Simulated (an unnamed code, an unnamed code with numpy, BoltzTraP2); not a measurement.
# How the level of theory moves the band edges of GaN, part 2 of 2

Aim: how much do the gap and the masses of GaN depend on the level of theory, and what does each level cost?

unnamed code; DFT PBEsol, scalar-relativistic, plane waves, PAW (the session's first sound run).

So far, gap on the ground-state mesh (eV): step 2 (run at the given cell, PBEsol) 1.66; step 7 (curvature at the band edges, PBE) 1.72; step 8 (self-consistent run, r2SCAN) 2.13; step 9 (curvature at the band edges, r2SCAN) 2.13; step 10 (self-consistent run, PBEsol with spin–orbit coupling, PBEsol spin-orbit) 1.66.

**11. Effective masses, PBEsol with spin–orbit coupling (continued)**

Principal masses from central differences at 0.008 and 0.03 1/Å; none where several bands meet, where no mass tensor could be fitted or where the gap at the point is too small for a parabola. Band extrema:

```
      band  point  k1  k2  k3  valleys in the zone  degeneracy  E - E_VBM (eV)  direct gap there (eV)  m1 (m_e)  m2 (m_e)  m3 (m_e)  DOS mass of one valley (m_e)  conductivity mass (m_e)  non-parabolicity (1/eV)
conduction      Γ   0   0   0                    1           2           1.661                  1.661     0.151     0.151     0.151                         0.151                    0.151                        -
   valence      Γ   0   0   0                    1           4               0                  1.661         -         -         -                             -                        -                        -
```

The gap goes from 1.66 eV at the first level to 1.66 eV, with spin–orbit coupling as the only change.

**12. Self-consistent run, r2SCAN with spin–orbit coupling**

The same cell under r2SCAN with spin–orbit coupling, with the cutoff that its files recommend.

This step: DFT r2SCAN, spin-orbit coupling, plane waves, PAW (unnamed code).

File input.yaml:

```yaml
crystal:
  lattice:
    - [0.0, 2.253501, 2.253501]
    - [2.253501, 0.0, 2.253501]
    - [2.253501, 2.253501, 0.0]
  atoms:
    - { symbol: Ga, position: [0.0, 0.0, 0.0] }
    - { symbol: "N", position: [0.25, 0.25, 0.25] }
kpoints:
  mp_grid: { grid: [10, 10, 10] }
hamiltonian:
  xc: r2scan
  pseudopotentials: { kind: paw_fr }
scf:
  occupations: { method: gaussian, width: 0.01 }
output:
  forces: true
  stress: true
  eigenvalues: true
  populations: true
magnetization:
  noncollinear: true
  spin_orbit: true
```

Started as:

```
> dft run input.yaml --threads 4 --pin off --max-ram 9216MiB --backend cpu --events-out ev --progress --plain --runs-dir out
```

The job ended after 4.1 s (4 threads of Intel Xeon Platinum 8488C (Sapphire Rapids), shared host; peak memory 0.57 GiB; 14 s of CPU time).

Numbers from this step:

* free energy: -4173.8789 eV
* pressure: -1.196 GPa
* energy per atom: -2086.9394 eV
* gap on the ground-state mesh: 2.125 eV
* direct gap on the ground-state mesh: 2.125 eV

Against step 10 (now r2SCAN spin-orbit and cutoff 500 eV), the gap on the ground-state mesh goes from 1.66 to 2.12 eV and the pressure goes from -1.13 GPa to -1.20 GPa. The first move goes the expected way: in the generalised Kohn-Sham scheme the meta-GGA's τ-dependent potential widens gaps.

**13. Curvature at the band edges, r2SCAN with spin–orbit coupling**

The geometry of step 11 again, with the functional and the cutoff changed.

input.yaml, the sections that differ from step 12:

```yaml
scf:
  occupations: { method: gaussian, width: 0.01 }
  n_extra_bands: 16
output:
  eigenvalues: true
  eigenstates:
    kpoints:
      - [0.0, 0.0, 0.0]
      - [0.0, 0.002869247, 0.002869247]
      - [0.002869247, 0.0, 0.002869247]
      - [0.002869247, 0.002869247, 0.0]
      - [0.002028864, 0.002028864, 0.004057727]
      - [-0.002028864, 0.002028864, 0.0]
      - [0.002028864, 0.004057727, 0.002028864]
      - [-0.002028864, 0.0, 0.002028864]
      [... 98 more points cut here ...]
checkpoint:
  read: start.run
  write: ck
  compress: false
  write_wavefunctions: false
  write_every: 100000
# crystal, kpoints, hamiltonian, magnetization: as in step 12
```

Run time: 8.2 s. Hardware: 4 threads; peak memory 0.56 GiB; 30 s of CPU time.

Numbers from this step:

| Property | Result |
| --- | --- |
| gap | 2.124 eV |
| valence splittings | 0.0107 eV below the top, at the valence-band maximum |
| split-off energy at Γ | 0.0107 eV |
| least direct gap at the extrema | 2.124 eV |

Principal masses from central differences at 0.008 and 0.03 1/Å; none where several bands meet, where no mass tensor could be fitted or where the gap at the point is too small for a parabola. Band extrema:

```
      band  point  k1  k2  k3  valleys in the zone  degeneracy  E - E_VBM (eV)  direct gap there (eV)  m1 (m_e)  m2 (m_e)  m3 (m_e)  DOS mass of one valley (m_e)  conductivity mass (m_e)  non-parabolicity (1/eV)
conduction      Γ   0   0   0                    1           2           2.124                  2.124     0.168     0.168     0.168                         0.168                    0.168                        -
   valence      Γ   0   0   0                    1           4               0                  2.124         -         -         -                             -                        -                        -
```

The gap goes from 1.66 eV at the first level to 2.12 eV.

**14. The levels side by side**

This step: a comparison of the levels above (unnamed code with numpy post-processing).

Conductivity masses. Electrons: from the curvature at the edge. Holes: thermal values at 300 K, over all valleys and branches. CPU times add up the ground-state, band and mass runs of each level on shared hosts; where the first level's ground state is a relaxation, they do not compare like with like.

```
                           level  gap (eV)  VBM  CBM  electron conductivity mass (mₑ)  hole conductivity mass (mₑ)  CPU (s)
                     PBEsol, PAW     1.665    Γ    Γ                            0.151                        0.903       16
                        LDA, PAW     1.732    Γ    Γ                            0.159                        0.912       15
                        PBE, PAW     1.717    Γ    Γ                            0.155                        0.926       13
                     r2SCAN, PAW     2.127    Γ    Γ                            0.168                        0.933       20
PBEsol, spin-orbit coupling, PAW     1.661    Γ    Γ                            0.151                        0.988       51
r2SCAN, spin-orbit coupling, PAW     2.124    Γ    Γ                            0.168                        0.975       87
```

**15. What came out**

| Property | Result |
| --- | --- |
| PBEsol, PAW | gap 1.66 eV, Γ to Γ, electron conductivity mass 0.151 mₑ |
| LDA, PAW | gap 1.73 eV, Γ to Γ, electron conductivity mass 0.159 mₑ |
| PBE, PAW | gap 1.72 eV, Γ to Γ, electron conductivity mass 0.155 mₑ |
| r2SCAN, PAW | gap 2.13 eV, Γ to Γ, electron conductivity mass 0.168 mₑ |
| PBEsol, spin-orbit coupling, PAW | gap 1.66 eV, Γ to Γ, electron conductivity mass 0.151 mₑ |
| r2SCAN, spin-orbit coupling, PAW | gap 2.12 eV, Γ to Γ, electron conductivity mass 0.168 mₑ |

The electron mass stays between 0.151 and 0.168 mₑ. At the common cell the levels leave pressures from -6.5 to 5.0 GPa; each relaxed on its own would give another gap. Spin–orbit coupling changes the gap by 0.00 eV. The widest gap comes from a level without spin–orbit coupling, which acts on the edges that have heavy-atom p or d character. Every level here is semilocal, and such functionals tend to give gaps that are too small, so their spread is no measure of the error. All levels share one cell, so the differences come from the level of theory, with the cutoffs and files that go with it.

[Launcher and loader lines and one remark on files are left out of these logs.]

[Logs are printed without paths, hosts, clocks, repeated set-up lines and the standing remarks that a program may print on its own settings, such as how far it seeks lower states.]

[Hosts, paths, dates, database ids (printed as entryN), source tags and the programs' standing remarks are cut or masked in the printed files.]
